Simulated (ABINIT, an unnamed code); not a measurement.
# Do two plane-wave codes agree on K2LiAlF6 (Fm-3m)?, part 2 of 2

At matched settings, how closely do two programs agree for K2LiAlF6 (Fm-3m)?

ABINIT 10.8.3 and the unnamed code; LDA and many-body steps on it, plane waves. Known limits of the many-body steps: not at the basis limit; coarse k mesh.

So far. Step 3 (Screening, 2×2×2 mesh, 112 bands, screening to 114.3 eV): Local fields lower ε∞ by 7 %. On a Γ-centred mesh this coarse the value itself is usually too large, while a short band sum pulls it down. Step 4 (ABINIT, norm-conserving, Godby-Needs plasmon pole): The gap on the mesh goes from 7.55 eV to 11.93 eV, a correction of +4.38 eV.

## Step 6: ABINIT, norm-conserving, contour deformation

This step: G0W0 on LDA, plane waves, norm-conserving pseudopotentials.

File run.abi:

```
acell 3*1.0 Angstrom
rprim 
  0.000000000000 3.921000000000 3.921000000000
  3.921000000000 0.000000000000 3.921000000000
  3.921000000000 3.921000000000 -0.000000000000
ntypat 4
znucl 19 3 13 9
natom 10
typat 1 1 2 3 4 4 4 4 4 4
xred 
  0.250000000000 0.250000000000 0.250000000000
  0.750000000000 0.750000000000 0.750000000000
  0.500000000000 0.500000000000 0.500000000000
  0.000000000000 -0.000000000000 0.000000000000
  0.768900000000 0.231100000000 0.231100000000
  0.231100000000 0.768900000000 0.231100000000
  0.231100000000 0.768900000000 0.768900000000
  0.768900000000 0.231100000000 0.768900000000
  0.231100000000 0.231100000000 0.768900000000
  0.768900000000 0.768900000000 0.231100000000
pp_dirpath "pseudos"
pseudos "K.upf, Li.upf, Al.upf, F.upf"
ecut 36
ngkpt 2 2 2
nshiftk 1
shiftk 0 0 0
kptopt 1
chksymbreak 0
istwfk *1
occopt 1
irdwfk 1
optdriver 4
nband 112
gwcalctyp 2
ecutsigx 36
symsigma 1
nkptgw 1
kptgw 
  0.0000000000 0.0000000000 0.0000000000
bdgw 
  31 36
ecuteps 4.2
irdscr 1
indata_prefix "in"
outdata_prefix "out"
tmpdata_prefix "tmp"
```

The run is started by

```sh
OMP_NUM_THREADS=1 mpirun -n 4 abinit run.abi > log
```

Numbers of over 12 decimals in the logs are rounded to 6 here.

The program printed:

```text
.Version 10.8.3 of ABINIT. v10.8.2 released Aug 2026.

 Symmetries : space group Fm -3 m (#225); Bravais cF (face-center cubic)
[... echo of the input left out ...]
== DATASET  1 ==================================================================
-   mpi_nproc: 4, omp_nthreads: 1 (-1 if OMP is not activated)

--- !DatasetInfo
iteration_state: {dtset: 1, }
dimensions: {natom: 10, nkpt: 3, mband: 112, nsppol: 1, nspinor: 1, nspden: 1, mpw: 8393, }
cutoff_energies: {ecut:  36.0, pawecutdg:  -1.0, }
electrons: {nelect:   6.60000000E+01, charge:   0.00000000E+00, occopt:   1.00000000E+00, tsmear:   1.00000000E-02, }

 SIGMA: Calculation of the GW corrections

 Based on a program developped by R.W. Godby, V. Olevano, G. Onida, and L. Reining.
 Incorporated in ABINIT by V. Olevano, G.-M. Rignanese, and M. Torrent.
.Using double precision arithmetic ; gwpc =  8

[... cell and pseudopotentials left out ...]
--------------------------------------------------------------------------------

 ==== K-mesh for the wavefunctions ====
 Number of points in the irreducible wedge :     3
[... list of points left out ...]
 Together with 48 symmetry operations and time-reversal symmetry
 yields     8 points in the full Brillouin Zone.

 ==== Q-mesh for screening function ====
 Number of points in the irreducible wedge :     3
[... list of points left out ...]
 Together with 48 symmetry operations and time-reversal symmetry
 yields     8 points in the full Brillouin Zone.

 vcoul_init : cutoff-mode = AUXILIARY_FUNCTION
 q-points for optical limit:   1
     1)      0.000010    0.000020    0.000030
 setmesh: FFT mesh size selected  =    60x   60x   60
          total number of points  =       216000

 Number of electrons calculated from density =   66.0000; Expected =   66.0000
[...]
number of symmetry operations                      48
 number of k-points in BZ                            8
 number of q-points in BZ                            8
 number of frequencies for dSigma/dE                 9
 frequency step for dSigma/dE [eV]                0.25
 number of omega for Sigma on real axis              0
 max omega for Sigma on real axis  [eV]           0.00
 zcut for avoiding poles [eV]                     0.10

 EPSILON^-1 parameters (SCR file):
 dimension of the eps^-1 matrix on file            331
 dimension of the eps^-1 matrix used               331
 number of plane-waves for wavefunctions          8393
 number of bands                                   112
 number of q-points in IBZ                           3
 number of frequencies                              24
 number of real frequencies                         16
 number of imag frequencies                          8

 matrix elements of self-energy operator (all in [eV])

 Perturbative Calculation

--- !SelfEnergy_ee
iteration_state: {dtset: 1, }
kpoint     : [   0.000,    0.000,    0.000, ]
spin       : 1
KS_gap     :    7.553
QP_gap     :   11.910
Delta_QP_KS:    4.357
data: !SigmaeeData |
     Band     E0 <VxcDFT>   SigX SigC(E0)      Z dSigC/dE  Sig(E)    E-E0       E
       31   0.311 -22.825 -30.265   5.060   0.817  -0.224 -24.770  -1.945  -1.634
       31   0.000   0.000   0.000   0.000   0.000   0.000   0.000   0.000   0.000
       32   0.311 -22.825 -30.265   5.060   0.817  -0.224 -24.770  -1.945  -1.634
[...]
36  10.340 -10.711  -4.753  -2.505   0.896  -0.116  -7.617   3.094  13.435
       36   0.000   0.000   0.000  -0.000   0.000   0.000  -0.000  -0.000  -0.000

== END DATASET(S) ==============================================================
================================================================================

 -outvars: echo values of variables after computation  --------
           etotal      0.0000000000E+00
            nband         112
             nkpt           3
          spgroup         225
 [... the other variables as echoed above ...]

 Calculation completed.
```

This step gave:

- G0W0 gap on the points computed: 11.91 eV
- starting gap on the mesh: 7.553 eV
- k of the valence top: 0, 0, 0
- k of the conduction bottom: 0, 0, 0
- Z at the valence top: 0.817
- Z at the conduction bottom: 0.893
- least direct G0W0 gap on the computed points: 11.91 eV

Against G0W0 in ABINIT (2×2×2 mesh, 112 bands, screening to 114.3 eV, Godby-Needs plasmon pole), the gap moves by −0.019 eV.

## Step 7: unnamed code, norm-conserving, Godby-Needs plasmon pole

This step: unnamed code; G0W0 on LDA, plane waves, norm-conserving pseudopotentials.

Now the one-shot GW correction: screening in the RPA, then the self-energy of the levels asked for.

File input.yaml:

```yaml
crystal:
  lattice:
    - [0.0, 3.921, 3.921]
    - [3.921, 0.0, 3.921]
    - [3.921, 3.921, 0.0]
  atoms:
    - { symbol: K, position: [0.25, 0.25, 0.25] }
    - { symbol: K, position: [0.75, 0.75, 0.75] }
    - { symbol: Li, position: [0.5, 0.5, 0.5] }
    - { symbol: Al, position: [0.0, 0.0, 0.0] }
    - { symbol: F, position: [0.7689, 0.2311, 0.2311] }
    - { symbol: F, position: [0.2311, 0.7689, 0.2311] }
    - { symbol: F, position: [0.2311, 0.7689, 0.7689] }
    - { symbol: F, position: [0.7689, 0.2311, 0.7689] }
    - { symbol: F, position: [0.2311, 0.2311, 0.7689] }
    - { symbol: F, position: [0.7689, 0.7689, 0.2311] }
kpoints:
  mp_grid: { grid: [2, 2, 2] }
hamiltonian:
  xc: lda
  pseudopotentials: { kind: nc, accuracy: standard }
scf:
  occupations: { method: fixed }
gw:
  n_empty_bands: 79
  ecut_chi: 114.29
  qp_bands: [v2, c2]
  qp_kpoints: [[0.0, 0.0, 0.0]]
  screening: { model: godby_needs }
  pair_densities: pseudo
  plasmon_pole_fit_frequency: 27.4738
basis:
  ecutwfc: 979.61
```

The run is started by

```sh
dft run input.yaml --threads 4 --pin off --max-ram 5529MiB --backend cpu --events-out ev --progress --plain --runs-dir out
```

The program printed:

```text
Warning: basis.ecutwfc = 979.61 eV is below the records' recommended 1142.878222 eV, and the density's cutoff is lower with it unless basis.ecutrho_ratio is high enough to keep the records' density cutoff: compare with a run at a higher cutoff
Engine: dft, aarch64-unknown-linux-gnu
Pseudopotentials: kind: nc
Pseudopotential: K, nc, valence charge 9, recommended cutoff 979.609905 eV (normal), K.nc.paw (PseudoDojo's, or run here from an input of PseudoDojo's; its table is named by hamiltonian.pseudopotentials.accuracy)
Pseudopotential: Li, nc, valence charge 3, recommended cutoff 1006.821291 eV (normal), Li.nc.paw (PseudoDojo's, or run here from an input of PseudoDojo's; its table is named by hamiltonian.pseudopotentials.accuracy)
Pseudopotential: Al, nc, valence charge 3, recommended cutoff 598.650497 eV (normal), Al.nc.paw (PseudoDojo's, or run here from an input of PseudoDojo's; its table is named by hamiltonian.pseudopotentials.accuracy)
Pseudopotential: F, nc, valence charge 7, recommended cutoff 1142.878222 eV (normal), F.nc.paw (PseudoDojo's, or run here from an input of PseudoDojo's; its table is named by hamiltonian.pseudopotentials.accuracy)
Functional definition: SPW92
  exchange = slater_x
  correlation = pw_c
Crystal: 10 atoms, lattice volume = 120.565 Å³
Basis set: ecut = 979.61 eV, 8393 PW (Γ)
Bands: 43, of which v1, the nominal top of the filled ones, is band 33 counted from 1 (32 counted from 0)
Symmetry: 48 space group operations
Space group: Fm-3m (ITA 225), of the structure as read, at distance tolerance 4.9e-5 Å
k-points: 3 of 8
Non-local potential: K, projectors of the file, l = 0: 2, l = 1: 2, l = 2: 2
Non-local potential: Li, projectors of the file, l = 0: 2, l = 1: 2
Non-local potential: Al, projectors of the file, l = 0: 2, l = 1: 2, l = 2: 2
Non-local potential: F, projectors of the file, l = 0: 2, l = 1: 2, l = 2: 1
Initial density: superposition of atomic densities (chi_scale 0.1, normalization cell, long waves kept (reshape's long-wave potential 0.01 eV rms))
Initial wavefunctions: pseudopotential atomic-orbital guess
Functional: x = slater, c = lda
SCF iter   1: F=—  HF=-5924.114069 eV  |F-HF|=—  |Δ(HF+E_count)|=         —  Δρ=1.01e-1  dr2=1.38e1  ethr=3.10e-3  ⟨swp⟩=9.0  Hψ=687  notcnv=0  defer=21
preconditioner: auto → Resta (q_TF=auto, 2.468 Å⁻¹)  ε∞=3.5  [insulator: Δε(μ)=5.717 eV  Ē_g=16.550 eV  n_scr=26 (ndim 8)  ℏωp=26.2 eV  f_vac=0.000  ε∞_Penn≈3.5]
SCF iter   2: F=—  HF=-5919.299777 eV  |F-HF|=—  |Δ(HF+E_count)|=    4.81e0  Δρ=3.46e-2  dr2=2.50e0  ethr=3.10e-3  ⟨swp⟩=5.0  Hψ=310  notcnv=0  defer=21
SCF iter   3: F=—  HF=-5918.181557 eV  |F-HF|=—  |Δ(HF+E_count)|=    1.12e0  Δρ=1.48e-2  dr2=3.98e-1  ethr=3.10e-3  ⟨swp⟩=3.7  Hψ=274  notcnv=0  defer=23
SCF iter   4: F=—  HF=-5918.002311 eV  |F-HF|=—  |Δ(HF+E_count)|=   1.79e-1  Δρ=5.71e-3  dr2=3.40e-2  ethr=6.03e-4  ⟨swp⟩=4.0  Hψ=225  notcnv=0  defer=21
SCF iter   5: F=—  HF=-5917.991599 eV  |F-HF|=—  |Δ(HF+E_count)|=   1.07e-2  Δρ=8.00e-4  dr2=5.99e-4  ethr=5.15e-5  ⟨swp⟩=4.0  Hψ=224  notcnv=0  defer=23
SCF iter   6: F=—  HF=-5917.991549 eV  |F-HF|=—  |Δ(HF+E_count)|=   5.03e-5  Δρ=2.83e-4  dr2=5.39e-5  ethr=9.08e-7  ⟨swp⟩=2.7  Hψ=233  notcnv=0  defer=23
SCF iter   7: F=—  HF=-5917.991531 eV  |F-HF|=—  |Δ(HF+E_count)|=   1.78e-5  Δρ=3.51e-5  dr2=1.77e-6  ethr=8.16e-8  ⟨swp⟩=2.0  Hψ=210  notcnv=0  defer=22
SCF iter   8: F=-5917.991531 eV  HF=-5917.991531 eV  |F-HF|=9.65e-9  |Δ(HF+E_count)|=   2.33e-7  Δρ=7.43e-6  dr2=3.72e-8  ethr=1.52e-10  ⟨swp⟩=18.3  Hψ=1003  notcnv=0
SCF 1 converged in 8 iterations: F = -5917.991531 eV  dr2 = 3.72e-8
NSCF: frozen V_eff on 3 k-points
G₀W₀ screening: q 1/3
[... further progress lines ...]
NSCF: frozen V_eff on 1 k-points
NSCF: frozen V_eff on 1 k-points
SCF converged after 8 iterations
Free energy (F): -5917.991531 eV
Harris-Foulkes:  -5917.991531 eV  (|F-HF|=9.65e-9)
Internal energy: -5917.991531 eV  (E = F + TS)
E sigma→0 (E₀):  -5917.991531 eV
Fermi energy:    1.966305 eV
--- Per-component energies (eV) ---
  E_band       = -447.365695
  E_kinetic    = 3374.791793
  E_local      = -5122.611793  (includes V_loc(G=0)·N_el)
  E_nonlocal   = -325.561802
  E_hartree    = 1523.254866
  E_xc         = -1303.276560
  E_vxc        = -1420.503436  (∫ρ·V_xc dr)
  E_ewald      = -4064.588036
  E_smearing   = -0.000000  (= −TS)
  E_closure    = 0.000000  (closes the sum)
  Σ components = -5917.991531   (vs F -5917.991531, Δ=0.00e0)
--- Band table (eV) ---
  k-point 0: bands = [... 29 lower, 1.5223, 1.9663, 1.9663, 1.9663, 9.5148, 11.9890, 11.9890, 12.2434, ... 6 higher]
  k-point 1: bands = [... 29 lower, 1.4492, 1.6992, 1.6992, 1.7612, 11.4964, 11.9372, 13.1138, 13.1138, ... 6 higher]
  k-point 2: bands = [... 29 lower, 1.2945, 1.3919, 1.3919, 1.9437, 12.0790, 12.7307, 13.0485, 13.0997, ... 6 higher]
--- G₀W₀: ω_p = 27.4738 eV, 8 q-points, 79 empty bands' worth ---
  eigenvalues of the whole cell's RPA ε∞ on this k-mesh (on a slab, of 1 + 4πα/V) = 2.0577, 2.0577, 2.0577; static W/v taken at q = 0 is 0.485974
  GN-PPA: 163938/901349 pairs with Re ω̃² < 0 across q-mesh
  bands read: the sum over 112 bands ends inside a degenerate multiplet in 1 slot, whose members it reads at an even weight; the widest, k=0: bands 111 to 113 (counted from 1) at 2/3 each
    ik  band        ε_KS         Σx   Σc(E_QP)       V_xc       Z   E_QP_lin       E_QP  E_QP is
     0    32      1.9663   -30.9504     5.8011   -22.8229  0.8219    -0.3910    -0.3600  root
     0    33      1.9663   -30.9504     5.8011   -22.8229  0.8219    -0.3910    -0.3600  root
     0    34      9.5148    -6.1190    -3.0563   -11.4042  0.8922    11.7596    11.7436  root
     0    35     11.9890    -4.7544    -3.0468   -10.7120  0.8965    14.9241    14.8998  root
```

It took 9.2 s on 4 threads; peak memory 0.65 GiB; 34 s of CPU time.

This step gave:

```
G0W0 gap on the points computed : 12.10 eV
starting gap on the mesh        : 7.548 eV
Z at the valence top            : 0.8219
Z at the conduction bottom      : 0.8922
k of the valence top            : 0, 0, 0
k of the conduction bottom      : 0, 0, 0
gap by the linearised equation  : 12.15 eV
```

Against G0W0 in ABINIT (2×2×2 mesh, 112 bands, screening to 114.3 eV, Godby-Needs plasmon pole), the gap moves by +0.175 eV.

## Step 8: unnamed code, PAW, contour deformation

This step: G0W0 on LDA, plane waves, PAW.

Changes to input.yaml since step 7:

```diff
@@ -20,3 +20,2 @@
   xc: lda
-  pseudopotentials: { kind: nc, accuracy: standard }
 scf:
@@ -28,6 +27,2 @@
   qp_kpoints: [[0.0, 0.0, 0.0]]
-  screening: { model: godby_needs }
-  pair_densities: pseudo
-  plasmon_pole_fit_frequency: 27.4738
-basis:
-  ecutwfc: 979.61
+  screening: { model: contour_deformation }
```

The program printed:

```text
[...]
Crystal: 10 atoms, lattice volume = 120.565 Å³
Basis set: ecut = 420 eV, 2397 PW (Γ)
Bands: 43, of which v1, the nominal top of the filled ones, is band 33 counted from 1 (32 counted from 0)
Symmetry: 48 space group operations
[...]
k-points: 3 of 8
[...]
SCF iter   1: F=—  HF=-8485.886652 eV  |F-HF|=—  |Δ(HF+E_count)|=         —  Δρ=1.88e-2  dr2=2.97e-1  ethr=1.77e-3  ⟨swp⟩=4.7  Hψ=465  notcnv=0  defer=16
[...]
SCF iter   7: F=-8485.789921 eV  HF=-8485.789921 eV  |F-HF|=2.55e-11  |Δ(HF+E_count)|=   9.83e-9  Δρ=9.73e-7  dr2=1.33e-9  ethr=1.52e-10  ⟨swp⟩=12.7  Hψ=565  notcnv=0
SCF 1 converged in 7 iterations: F = -8485.789921 eV  dr2 = 1.33e-9
[...]
NSCF: frozen V_eff on 3 k-points
G₀W₀ screening: q 1/3
[... further progress lines ...]
[...]
SCF converged after 7 iterations
Free energy (F): -8485.789921 eV
[...]
Internal energy: -8485.789921 eV  (E = F + TS)
E sigma→0 (E₀):  -8485.789921 eV
Fermi energy:    1.926349 eV
[...]
--- Band table (eV) ---
  k-point 0: bands = [... 29 lower, 1.4893, 1.9263, 1.9263, 1.9263, 9.4577, 11.9244, 11.9244, 12.1828, ... 6 higher]
  k-point 1: bands = [... 29 lower, 1.4154, 1.6594, 1.6594, 1.7202, 11.4441, 11.8802, 13.0510, 13.0510, ... 6 higher]
  k-point 2: bands = [... 29 lower, 1.2584, 1.3483, 1.3483, 1.9047, 12.0235, 12.6795, 12.9891, 13.0492, ... 6 higher]
--- G₀W₀: contour deformation, 5 samples at zero and on the imaginary axis and 1 off it, 8 q-points, 79 empty bands' worth ---
[...]
0    32      1.9263   -32.2665     5.8861   -24.4260  0.8091    -0.0602    -0.0280  root
     0    33      1.9263   -32.2665     5.8861   -24.4260  0.8091    -0.0602    -0.0280  root
     0    34      9.4577    -7.4783    -3.0736   -12.9329  0.8875    11.8653    11.8386  root
     0    35     11.9244    -5.0537    -3.1294   -11.1522  0.8903    14.9402    14.8936  root
```

Elapsed: 4.3 s, on 4 threads; peak memory 0.41 GiB.

Numbers from this step:

```
G0W0 gap on the points computed : 11.87 eV
starting gap on the mesh        : 7.531 eV
Z at the valence top            : 0.8091
Z at the conduction bottom      : 0.8875
k of the valence top            : 0, 0, 0
k of the conduction bottom      : 0, 0, 0
gap by the linearised equation  : 11.93 eV
```

Against G0W0 in ABINIT (2×2×2 mesh, 112 bands, screening to 114.3 eV, contour deformation), the gap moves by −0.043 eV.

## Step 9: unnamed code, norm-conserving, contour deformation

This step: G0W0 on LDA, plane waves, norm-conserving pseudopotentials.

Changes to input.yaml since step 8:

```diff
@@ -20,2 +20,3 @@
   xc: lda
+  pseudopotentials: { kind: nc, accuracy: standard }
 scf:
@@ -28 +29,4 @@
   screening: { model: contour_deformation }
+  pair_densities: pseudo
+basis:
+  ecutwfc: 979.61
```

The program printed:

```text
[...]
Crystal: 10 atoms, lattice volume = 120.565 Å³
Basis set: ecut = 979.61 eV, 8393 PW (Γ)
Bands: 43, of which v1, the nominal top of the filled ones, is band 33 counted from 1 (32 counted from 0)
Symmetry: 48 space group operations
[...]
k-points: 3 of 8
[...]
k-point 2: bands = [... 29 lower, 1.2945, 1.3919, 1.3919, 1.9437, 12.0790, 12.7307, 13.0485, 13.0997, ... 6 higher]
[...]
0    32      1.9663   -30.9504     5.8331   -22.8229  0.8126    -0.3731    -0.3281  root
     0    33      1.9663   -30.9504     5.8331   -22.8229  0.8126    -0.3731    -0.3281  root
     0    34      9.5148    -6.1190    -3.0649   -11.4042  0.8873    11.7579    11.7350  root
     0    35     11.9890    -4.7544    -3.0815   -10.7120  0.8903    14.9082    14.8651  root
[key lines of the parts left out:]
SCF converged after 8 iterations
Free energy (F): -5917.991531 eV
Fermi energy:    1.966305 eV
```

Wall time 9.7 s (4 threads); peak memory 0.64 GiB; 35 s of CPU time.

This step gave:

```yaml
g0w0_gap_on_the_points_computed: 12.06 eV
starting_gap_on_the_mesh: 7.548 eV
k_of_the_valence_top: 0, 0, 0
k_of_the_conduction_bottom: 0, 0, 0
gap_by_the_linearised_equation: 12.13 eV
```

Against G0W0 in ABINIT (2×2×2 mesh, 112 bands, screening to 114.3 eV, contour deformation), the gap moves by +0.153 eV.

## Step 10: The runs together

Times are wall times on the hardware named with each run, good to a factor of about two. A run's time includes the screening step that it read.

```csv
run,mesh,bands,screening cutoff (eV),DFT gap (eV),gap on the mesh (eV),direct (eV),ε∞ used,time
"ABINIT, norm-conserving, Godby-Needs plasmon pole",2×2×2,112,114.3,7.553,11.929,11.929,2.05,-
"ABINIT, norm-conserving, contour deformation",2×2×2,112,114.3,7.553,11.910,11.910,2.05,-
"unnamed code, norm-conserving, Godby-Needs plasmon pole",2×2×2,112,114.29,7.548,12.104,-,2.06,9.2 s
"unnamed code, PAW, contour deformation",2×2×2,112,114.29,7.531,11.867,-,2.06,4.3 s
"unnamed code, norm-conserving, contour deformation",2×2×2,112,114.29,7.548,12.063,-,2.06,9.7 s
```

## Step 11: Outcome

```json
{"ABINIT, norm-conserving, Godby-Needs plasmon pole": "11.929 eV", "ABINIT, norm-conserving, contour deformation": "11.910 eV", "unnamed code, norm-conserving, Godby-Needs plasmon pole": "12.104 eV", "unnamed code, PAW, contour deformation": "11.867 eV", "unnamed code, norm-conserving, contour deformation": "12.063 eV", "known limits": "not at the basis limit; coarse k mesh"}
```

What this shows: unnamed code, norm-conserving, Godby-Needs plasmon pole lies +0.175 eV from ABINIT, norm-conserving, Godby-Needs plasmon pole; the starts differ by −0.005 eV and the shifts by +0.180 eV. The unnamed code solves the quasiparticle equation for its root while ABINIT linearises it; linearised, the unnamed code gives 12.151 eV, +0.222 eV from ABINIT. The unnamed code, PAW, contour deformation lies −0.043 eV from ABINIT, norm-conserving, contour deformation; the starts differ by −0.022 eV and the shifts by −0.021 eV. The unnamed code solves the quasiparticle equation for its root while ABINIT linearises it; linearised, the unnamed code gives 11.925 eV, +0.015 eV from ABINIT. The unnamed code, norm-conserving, contour deformation lies +0.153 eV from ABINIT, norm-conserving, contour deformation; the starts differ by −0.005 eV and the shifts by +0.158 eV. The unnamed code solves the quasiparticle equation for its root while ABINIT linearises it; linearised, the unnamed code gives 12.131 eV, +0.221 eV from ABINIT. Rows with PAW differ in potentials and in the treatment of core-valence exchange; only pairs with norm-conserving files and the same frequency model test the programs themselves. The unnamed code builds its density on the GW mesh itself and its time holds the whole chain; ABINIT read a density from a denser mesh. Bands and cutoff are finite, so the gap is not at the basis limit. The miss can reach some tenths of an eV and take either sign; the mesh is an error of its own. In the G0W0 runs levels were corrected at 1 k point alone, so a gap called «on the mesh» is the least over those, and an edge elsewhere would be missed. The 2×2×2 mesh is coarse for this cell (its supercell is 11 Å along the shortest edge). The RPA ε∞ on it, from the LDA start, is 2.06; such meshes misread the long-range screening, most where the gap is narrow.

[Paths, hosts, dates, memory and timing lines, banners, echoed tables and standing remarks are left out of the program output.]

[Logs are printed without paths, hosts, clocks, repeated set-up lines and the standing remarks that a program may print on its own settings, such as how far it seeks lower states.]

[Runs of the session that timed out or met a known fault of the program may be left out.]

[Hosts, paths, dates, database ids (printed as entryN), source tags and the programs' standing remarks are cut or masked in the printed files.]

[G0W0 gaps are taken among the corrected bands and points alone; a level outside them can change the order at an edge.]

[Where the unnamed code stands beside ABINIT at settings called matched, ABINIT's density can come from a denser mesh and the files from another edition; pairs whose starting gaps differed by over 0.03 eV were left out, so agreement reads better than it is.]
